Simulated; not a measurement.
# Charge state −1 of Te_Cl in ZnCl2 (I-42d), part 2 of 2

Wanted: the geometry of Te_Cl at charge −1 in ZnCl2 (I-42d), and the states that it brings. We take a cell of 72 host atoms with 1 Cl taken out and 1 Te put in.

Plane-wave PAW DFT, PBEsol; relaxation and single points of a defect supercell at fixed charge in a uniform background.

So far: Set-up; Relaxation, PBEsol.

**3. Single point on the relaxed structure**

Level of this step: plane-wave PAW DFT, PBEsol; single point of a charged defect supercell on the structure relaxed with PBEsol.

This run also reports how far each state near the gap is spread.

qm1.point/input.yaml reads:

```yaml
crystal:
  checkpoint: "../qm1.relax.run"
  host: checkpoint
total_charge: -1
basis:
  ecutwfc: 420
  xc_grid: 2
hamiltonian:
  xc: pbesol
kpoints:
  mp_grid: { grid: [1, 1, 1], shift: [0.25, 0.25, 0.25] }
scf:
  occupations: { method: fixed }
  max_iter: 100
output:
  forces: true
  eigenvalues: true
  charged_corrections:
    epsilon: [2.95, 2.95, 3.06]
    static_epsilon: [4.67, 4.67, 6.19]
    defect_position: [0.1875, 0.446186, 0.339124]
  eigenstates: { localisation: true }
  populations: true
  band_densities: [{ bands: [v1, v1] }, { bands: [c1, c1] }]
  write_density: true
  write_potential: true
  volumetric_format: npy
  elf: true
checkpoint:
  read: "../qm1.relax.run"
  write: "../qm1.point.run"
  compress: false
  write_wavefunctions: false
  write_every: 100000
```

Launch:

```console
dft run input.yaml --threads 4 --pin off --max-ram 6594MiB --backend cpu --events-out ev --progress --plain --runs-dir out
```

Numbers of over 12 decimals in the logs are rounded to 6 here.

Output:

```text
[...]
crystal.checkpoint: the structure is that of <dir>, a `relax` run, at its step 8: its result, under pbesol at a charge of -1 e; 72 atoms read, 0 with a starting moment; crystal.structure_sha256 for this input is
[...]
Crystal: 72 atoms, lattice volume = 1867.271 Å³
Basis set: ecut = 420 eV, 36509 PW (Γ), exchange–correlation on 180×180×256 points (8 copies of the dense FFT grid, shifted against one another)
Bands: 389, of which v1, the nominal top of the filled ones, is band 317 counted from 1 (316 counted from 0)
Symmetry: 1 space group operations
[...]
k-points: 1
[...]
SCF iter   1: F=—  HF=-135575.968450 eV  |F-HF|=—  |Δ(HF+E_count)|=         —  Δρ=1.13e-6  dr2=3.83e-8  ethr=1.91e-11  ⟨swp⟩=3.0  Hψ=955  notcnv=0
[...]
SCF iter   2: F=-135575.968450 eV  HF=-135575.968450 eV  |F-HF|=2.40e-8  |Δ(HF+E_count)|=   2.32e-8  Δρ=7.13e-7  dr2=1.88e-8  ethr=6.03e-12  ⟨swp⟩=7.0  Hψ=2235  notcnv=0
SCF 1 converged in 2 iterations: F = -135575.968450 eV  dr2 = 1.88e-8
[...]
SCF converged after 2 iterations
Free energy (F): -135575.968450 eV
[...]
Internal energy: -135575.968450 eV  (E = F + TS)
E sigma→0 (E₀):  -135575.968450 eV
Fermi energy:    3.850152 eV
[...]
--- Forces (eV/Å), atoms counted from 1 ---
  atom   1  Zn    -0.00378973     0.00772114     0.01248694
  atom   2  Zn     0.00778940    -0.00173160    -0.00100295
  [... 8 atoms left out ...]
  atom  11  Te    -0.02219497     0.00284643     0.00464327
  atom  12  Cl     0.00657028     0.00363953     0.00685852
  [... 8 atoms left out ...]
  atom  21  Cl     0.00546637     0.00214356    -0.00390929
  [... 3 atoms left out ...]
  atom  25  Zn     0.00470745     0.00605139     0.00818729
  atom  26  Zn     0.00890211    -0.00325518    -0.01750549
  atom  27  Cl    -0.00868182     0.00290768     0.00930922
  [... 2 atoms left out ...]
  atom  30  Cl    -0.01380245    -0.00603578    -0.01131185
  [... 11 atoms left out ...]
  atom  42  Cl     0.00808494    -0.00552150     0.01394021
  [... 15 atoms left out ...]
  atom  58  Cl     0.00421178     0.01057337    -0.00564583
  [... 4 atoms left out ...]
  atom  63  Cl     0.02706178     0.01051881    -0.01504640
  [... 9 atoms left out ...]
  max |Σ_I F_I| component: 1.74e-5 eV/Å
[...]
F Makov-Payne    = n/a  (the rows are of the electrons' constant alone; dft place-levels tells what screens the charge)
[...]
--- Band table (eV) ---
[...]
--- Löwdin populations: 72 sites ---
  site symbol       q [e]
     0     Zn     10.6406
     1     Zn     10.6409
  [... 8 atoms left out ...]
    10     Te     16.9104
    11     Cl      7.5665
  [... 8 atoms left out ...]
    20     Cl      7.5662
  [... 3 atoms left out ...]
    24     Zn     10.7773
    25     Zn     10.7752
    26     Cl      7.5981
  [... 2 atoms left out ...]
    29     Cl      7.5967
  [... 11 atoms left out ...]
    41     Cl      7.5940
  [... 15 atoms left out ...]
    57     Cl      7.5902
  [... 4 atoms left out ...]
    62     Cl      7.5949
  [... 9 atoms left out ...]
  spilling = 0.008027 (of n_electrons = 634.000000)
--- Band densities, each state counted as filled ---
  window                                       electrons  max residual (eV)  cut levels
  bands: [v1, v1]                               2.000000             1.9e-9           0
  bands: [c1, c1]                               2.000000             3.8e-5           0
```

Run time: 48 s. Hardware: 4 threads of Arm Neoverse V2, shared host; peak memory 3.8 GiB.

From eigenstates.tsv, first k-point; energies on the run's zero. The participation number counts the atoms that a state is spread over, of 72; bands count from 0.

| spin | band | energy (eV) | occupation | participation | largest share on | share |
| --- | --- | --- | --- | --- | --- | --- |
| both | 311 | 1.080 | 2.00 | 11.3 | Cl63 | 0.25 |
| both | 312 | 1.112 | 2.00 | 16.7 | Cl27 | 0.17 |
| both | 313 | 1.145 | 2.00 | 15.6 | Cl27 | 0.15 |
| both | 314 | 2.478 | 2.00 | 4.4 | Te11 | 0.41 |
| both | 315 | 2.668 | 2.00 | 3.4 | Te11 | 0.51 |
| both | 316 | 3.850 | 2.00 | 1.9 | Te11 | 0.72 |
| both | 317 | 5.740 | 0.00 | 65.0 | Zn56 | 0.02 |
| both | 318 | 6.059 | 0.00 | 55.5 | Zn44 | 0.04 |
| both | 319 | 6.232 | 0.00 | 53.4 | Zn56 | 0.04 |
| both | 320 | 6.285 | 0.00 | 47.8 | Zn32 | 0.06 |
| both | 321 | 6.574 | 0.00 | 45.3 | Zn13 | 0.06 |

Under PBEsol at one point at (¼, ¼, ¼), the highest filled state is spread over 2 of 72 atoms, and the lowest empty one, 1.89 eV above it, is spread over 65 of 72 atoms.

Löwdin populations of the atoms near the centre, and their excess over far atoms of the same element, which can also hold differences between inequivalent host sites (the log counts sites from 0):

| atom | distance from the centre (Å) | electrons | excess |
| --- | --- | --- | --- |
| Te11 | 0.54 | 16.910 | - |
| Zn26 | 2.13 | 10.775 | 0.134 |
| Zn25 | 2.13 | 10.777 | 0.136 |
| Cl27 | 3.63 | 7.598 | 0.017 |
| Cl30 | 3.67 | 7.597 | 0.015 |
| Cl12 | 3.86 | 7.566 | -0.015 |
| Cl21 | 3.87 | 7.566 | -0.015 |
| Cl58 | 3.87 | 7.590 | 0.009 |

Smooth density of the highest filled band in the ab plane at fractional z = 0.341, through the centre, with atoms of Cl and Zn and Te within 0.45 Å of it.

Values in Å⁻³, 13 rows by 16 columns, each cell a mean:
```
0.00 0.00 0.00 0.00 0.00 0.00 0.00 0.00 0.00 0.00 0.00 0.00 0.00 0.00 0.00 0.00
0.00 0.00 0.00 0.00 0.00 0.00 0.00 0.00 0.00 0.00 0.00 0.00 0.00 0.00 0.00 0.00
0.00 0.00 0.00 0.00 0.00 0.00 0.00 0.00 0.00 0.00 0.00 0.00 0.00 0.00 0.00 0.00
0.00 0.00 0.00 0.00 0.00 0.00 0.00 0.00 0.00 0.00 0.00 0.00 0.00 0.00 0.01 0.00
0.00 0.00 0.00 0.00 0.00 0.00 0.00 0.00 0.00 0.00 0.00 0.00 0.00 0.00 0.00 0.01
0.00 0.01 0.03 0.04 0.02 0.00 0.00 0.00 0.00 0.00 0.00 0.00 0.00 0.00 0.00 0.00
0.03 0.00 0.03 0.09 0.07 0.01 0.00 0.00 0.00 0.00 0.00 0.00 0.00 0.00 0.00 0.01
0.00 0.02 0.10 0.08 0.03 0.00 0.00 0.00 0.00 0.00 0.00 0.00 0.00 0.00 0.00 0.00
0.00 0.02 0.10 0.19 0.09 0.01 0.00 0.00 0.00 0.00 0.00 0.00 0.00 0.00 0.00 0.00
0.00 0.00 0.01 0.02 0.02 0.00 0.00 0.00 0.00 0.00 0.00 0.00 0.00 0.00 0.00 0.00
0.00 0.00 0.00 0.00 0.00 0.00 0.00 0.00 0.00 0.00 0.00 0.00 0.00 0.00 0.00 0.00
0.00 0.00 0.00 0.00 0.00 0.00 0.00 0.00 0.00 0.00 0.00 0.00 0.00 0.00 0.00 0.00
0.00 0.00 0.00 0.00 0.00 0.00 0.00 0.00 0.00 0.00 0.00 0.00 0.00 0.00 0.00 0.00
```
Columns run along a (12.7 Å), rows up along b (12.7 Å). Atoms in or near the plane, at fractional coordinates: Cl at (0.45, 0.18), Zn at (0.00, 0.00), Te at (0.19, 0.40), Cl at (0.43, 0.68), Zn at (0.01, 0.49), Cl at (0.19, 0.95), Cl at (0.94, 0.17), Zn at (0.50, 0.00), Cl at (0.69, 0.45), Cl at (0.92, 0.67), Zn at (0.51, 0.51), Cl at (0.69, 0.95).

Smooth density of the lowest empty band in the ab plane at fractional z = 0.341, through the centre, with atoms of Cl and Zn and Te within 0.45 Å of it.

Ten even steps from '0' (-0.43 × 1e-2 Å⁻³) to '9' (1.20 × 1e-2 Å⁻³), each cell a mean:
```
334336653233333455345338963233333344
454324333233323334565324433233322334
343322222233322233444322322333322233
333322222223322233333332222233222223
233322222222222223333332222222222222
222222222222222222223332222222222222
222222222222222334322222222222222233
222222222222223445422222222222233433
222222222222223344322222222222223333
222222222222223333333222222222222222
333222222222233443333322222222223333
222222333222233442123324432222223333
222223443322223333333235543222222233
322234433322222333333323332222222222
222234443322222233333322222222222222
222223333322223333333322222222222222
222222222222233333333322222222223322
222222222222233333223332222222223332
222222222222222333322222222222222333
422222222222223446632222222222223444
322222222222222356532222222222223454
333222222233333333333322223333322222
344322222233334554454322222333333343
124324542233334552025325652233333442
```
Columns run along a (12.7 Å), rows up along b (12.7 Å). Atoms in or near the plane, at fractional coordinates: Cl at (0.45, 0.18), Zn at (0.00, 0.00), Te at (0.19, 0.40), Cl at (0.43, 0.68), Zn at (0.01, 0.49), Cl at (0.19, 0.95), Cl at (0.94, 0.17), Zn at (0.50, 0.00), Cl at (0.69, 0.45), Cl at (0.92, 0.67), Zn at (0.51, 0.51), Cl at (0.69, 0.95).

Electrostatic potential energy in the ab plane at fractional z = 0.341, through the centre, with atoms of Cl and Zn and Te within 0.45 Å of it. With pseudopotentials it is smooth inside the atoms' cores, unlike the true potential.

Ten even steps from '0' (-44 eV) to '9' (9 eV), each cell a mean:
```
124761002799999863124761002799999863
667873000699999998667872000699999998
999998545899999999999998545899999999
999999999999999999999999999999999999
999999999999999999999999999999999999
999999999999998778999999999999998889
999999999999984003799999999999973125
799999999999984000589999999999972002
899999999999998534799999999999996324
899999999999999887789999999999999888
457999999999999853347999999999999875
013798878999999741014886457999999852
113786676689999863124761002799999974
667886899768999998778883001699999998
999997688668999999999998656899999999
999999877789999999999999999999999999
999999999999999999999999999999999999
999999999999998778999999999999998788
799999999999985102699999999999985113
489999999999995000389999999999984000
689999999999998532689999999999998423
889999999999999887789999999999999887
357999999999999853357999999999999863
014787668999999741014787568999999741
```
Columns run along a (12.7 Å; values clipped at the 3rd and 97th percentile), rows up along b (12.7 Å). Atoms in or near the plane, at fractional coordinates: Cl at (0.45, 0.18), Zn at (0.00, 0.00), Te at (0.19, 0.40), Cl at (0.43, 0.68), Zn at (0.01, 0.49), Cl at (0.19, 0.95), Cl at (0.94, 0.17), Zn at (0.50, 0.00), Cl at (0.69, 0.45), Cl at (0.92, 0.67), Zn at (0.51, 0.51), Cl at (0.69, 0.95).

**4. One more run at this charge**

The same structure is run with another model, to see what that does to the forces and levels; the change is named below.

qm1.try1/input.yaml reads:

```yaml
crystal:
  lattice:
    - [-5.59994507, 5.59994507, 9.92403999]
    - [5.59994507, -5.59994507, 9.92403999]
    - [8.3999176, 8.3999176, -14.88605998]
  atoms:
    - { symbol: Zn, position: [0.37858885, 0.12994603, 0.17044406] }
    - { symbol: Zn, position: [-0.00276216, 0.00092595, -0.00015285] }
[... 3 atom lines left out ...]
    - { symbol: Cl, position: [0.34174504, 0.31333502, 0.17245378] }
[... 4 atom lines left out ...]
    - { symbol: Te, position: [0.18779387, 0.40030835, 0.30810992] }
    - { symbol: Cl, position: [0.3249024, 0.31326449, 0.50963986] }
[... 8 atom lines left out ...]
    - { symbol: Cl, position: [0.05077555, 0.5658826, 0.15907775] }
[... 3 atom lines left out ...]
    - { symbol: Zn, position: [0.36889333, 0.6095581, 0.48948146] }
    - { symbol: Zn, position: [0.00553925, 0.48842605, 0.32582701] }
    - { symbol: Cl, position: [0.05264854, 0.56940381, 0.49322326] }
    - { symbol: Cl, position: [0.45406238, 0.68480176, 0.66631354] }
[... 1 atom line left out ...]
    - { symbol: Cl, position: [0.32644463, 0.8150871, 0.51308786] }
[... 11 atom lines left out ...]
    - { symbol: Cl, position: [0.8017073, 0.31047724, 0.17372753] }
[... 15 atom lines left out ...]
    - { symbol: Cl, position: [0.91972283, 0.66833779, 0.31898867] }
[... 4 atom lines left out ...]
    - { symbol: Cl, position: [0.57297079, 0.58616145, 0.50749841] }
[... 8 atom lines left out ...]
    - { symbol: Cl, position: [0.82497869, 0.81042405, 0.83484596] }
  host:
    repeats: [2, 2, 3]
    atoms:
      - { symbol: Zn, position: [0.75, 0.25, 0.5] }
      - { symbol: Zn, position: [0.0, 0.0, 0.0] }
      - { symbol: Cl, position: [0.1032849, 0.125, 0.4782849] }
      - { symbol: Cl, position: [0.875, 0.3532849, 0.9782849] }
      - { symbol: Cl, position: [0.375, 0.8967151, 0.0217151] }
      - { symbol: Cl, position: [0.6467151, 0.625, 0.5217151] }
total_charge: -1
basis:
  ecutwfc: 420
  xc_grid: 2
hamiltonian:
  xc: revpbe
kpoints:
  mp_grid: { grid: [1, 1, 1], shift: [0.25, 0.25, 0.25] }
scf:
  occupations: { method: fixed }
  max_iter: 100
output:
  forces: true
  eigenvalues: true
  charged_corrections:
    epsilon: [2.95, 2.95, 3.06]
    static_epsilon: [4.67, 4.67, 6.19]
    defect_position: [0.1875, 0.446186, 0.339124]
```

Output:

```text
[...]
Crystal: 72 atoms, lattice volume = 1867.271 Å³
Basis set: ecut = 420 eV, 36509 PW (Γ), exchange–correlation on 180×180×256 points (8 copies of the dense FFT grid, shifted against one another)
Bands: 389, of which v1, the nominal top of the filled ones, is band 317 counted from 1 (316 counted from 0)
Symmetry: 1 space group operations
[...]
k-points: 1
[...]
SCF iter   1: F=—  HF=-137675.948026 eV  |F-HF|=—  |Δ(HF+E_count)|=         —  Δρ=4.15e-3  dr2=6.51e-1  ethr=1.77e-3  ⟨swp⟩=5.0  Hψ=1398  notcnv=0  defer=68
[...]
SCF iter   3: F=—  HF=-137675.745051 eV  |F-HF|=—  |Δ(HF+E_count)|=   3.69e-2  Δρ=1.18e-3  dr2=4.31e-2  ethr=2.21e-5  ⟨swp⟩=3.0  Hψ=638  notcnv=0  defer=48
automatic band count: iteration 3 solves 367 bands in place of 389: the levels show a gap, and the empty bands left out lie too high to hold charge; the band table lists the bands solved (type scf.n_extra_bands for more)
SCF iter   4: F=—  HF=-137675.731180 eV  |F-HF|=—  |Δ(HF+E_count)|=   1.39e-2  Δρ=5.28e-4  dr2=7.27e-3  ethr=6.79e-6  ⟨swp⟩=2.0  Hψ=690  notcnv=0  defer=48
[...]
SCF iter  10: F=-137675.733271 eV  HF=-137675.733270 eV  |F-HF|=9.05e-8  |Δ(HF+E_count)|=   9.57e-7  Δρ=1.43e-6  dr2=5.59e-8  ethr=1.58e-11  ⟨swp⟩=16.0  Hψ=2095  notcnv=0
SCF 1 converged in 10 iterations: F = -137675.733271 eV  dr2 = 5.59e-8
[...]
SCF converged after 10 iterations
Free energy (F): -137675.733271 eV
[...]
Internal energy: -137675.733271 eV  (E = F + TS)
E sigma→0 (E₀):  -137675.733271 eV
Fermi energy:    4.115769 eV
[...]
--- Forces (eV/Å), atoms counted from 1 ---
  atom   1  Zn     0.01201686     0.00477514     0.00427788
  atom   2  Zn     0.01826947    -0.00251982     0.00443017
  [... 8 atoms left out ...]
  atom  11  Te    -0.28017657     0.00524105     0.00515590
  atom  12  Cl     0.01352396    -0.32222476    -0.01366122
  [... 8 atoms left out ...]
  atom  21  Cl     0.01824823     0.32435546     0.01634129
  [... 3 atoms left out ...]
  atom  25  Zn    -0.02830374    -0.05445625    -0.05855981
  atom  26  Zn    -0.02751574     0.05075837     0.04374173
  atom  27  Cl    -0.02495819     0.34508395     0.04229920
  [... 2 atoms left out ...]
  atom  30  Cl    -0.02951014    -0.34834291    -0.04780585
  [... 11 atoms left out ...]
  atom  42  Cl     0.06638450    -0.34915744     0.01998928
  [... 15 atoms left out ...]
  atom  58  Cl     0.35601518     0.02603142    -0.04494762
  [... 4 atoms left out ...]
  atom  63  Cl     0.08156441     0.35243830    -0.02153011
  [... 9 atoms left out ...]
  max |Σ_I F_I| component: 3.22e-5 eV/Å
[...]
--- Band table (eV) ---
[...]
```

Wall time 60 s (4 threads); peak memory 3.8 GiB.

Reading the cycles: dr2 is the Hartree energy of the density residual (eV), the measure of convergence; HF is the Harris–Foulkes estimate of the energy, which meets the free energy F at convergence.

The change under test: hamiltonian.xc = "revpbe" (was "pbesol"). Keys that steer the run, such as step limits, occupations and the start, can differ too, as the input shows.

With another functional, other potentials or another cell content the total energies don't compare. The largest force component is 0.356 eV/Å, against 0.027 at the end of the first run.

From the caveats of place-levels on the PBEsol run of this state at one point at (¼, ¼, ¼), each cut to its opening words:

- charge −1: how wide its charge is, is not read beside other atoms or cores, and a band state would take no correction
- charge −1: its displacements don't fall off away from the defect: farther atoms stand 0.05 Å off the host's places

**5. What came out**

```yaml
charge: −1
total_moment: none, the run has no spin polarisation
energy_gained_in_the_first_finished_relaxation_of_this_state_as_set_up: 1.84 eV, from the randomly displaced start
largest_displacement_from_the_ideal_sites: 0.54 Å
neighbours_of_te11: Zn 2.46, Zn 2.46, Cl 3.67, Cl 3.69, Cl 3.76, Cl 3.80 Å
correction_by_place_levels_image_charge_and_alignment_pbesol: 0.18 eV
move_of_te11_off_its_site: 0.54 Å
highest_filled_state_at_the_first_k_point: spread over 2 of 72 atoms
lowest_empty_state_at_the_first_k_point: 1.89 eV above it, spread over 65 of 72 atoms
```

At charge −1 the cell relaxes by 1.84 eV from its start (a figure that depends in part on that start) in its first finished relaxation; after the last one (PBEsol) atoms stand up to 0.54 Å from the ideal sites; at the first k-point the highest filled state is spread over 2 of 72 atoms and the lowest empty one lies 1.89 eV above it. place-levels (PBEsol) holds charge −1 at 0 μB, and puts (0/−1) at 2.52 eV above the valence top, with a gap of 4.07 eV. The energy fell by 1.845 eV from the randomly displaced start; against the sites as typed, Te11 ends farthest off, by 0.54 Å, once the mean shift is taken out. Keep in mind: one k-point off the zone centre stands for the whole zone; PBEsol makes the gap too small and tends to spread out bound carriers; spin–orbit coupling, which can matter with heavy atoms, is left out.

[Logs are printed without paths, hosts, clocks, repeated set-up lines and the standing remarks that a program may print on its own settings, such as how far it seeks lower states.]

[Hosts, paths, dates, database ids (printed as entryN), source tags and the programs' standing remarks are cut or masked in the printed files.]

[A defect's name tells the site on which it was built; relaxed atoms can leave that site.]

[For some hosts the program warned that the k-mesh of the response run may be too coarse for force constants and the static dielectric constant; such warnings are not shown here.]
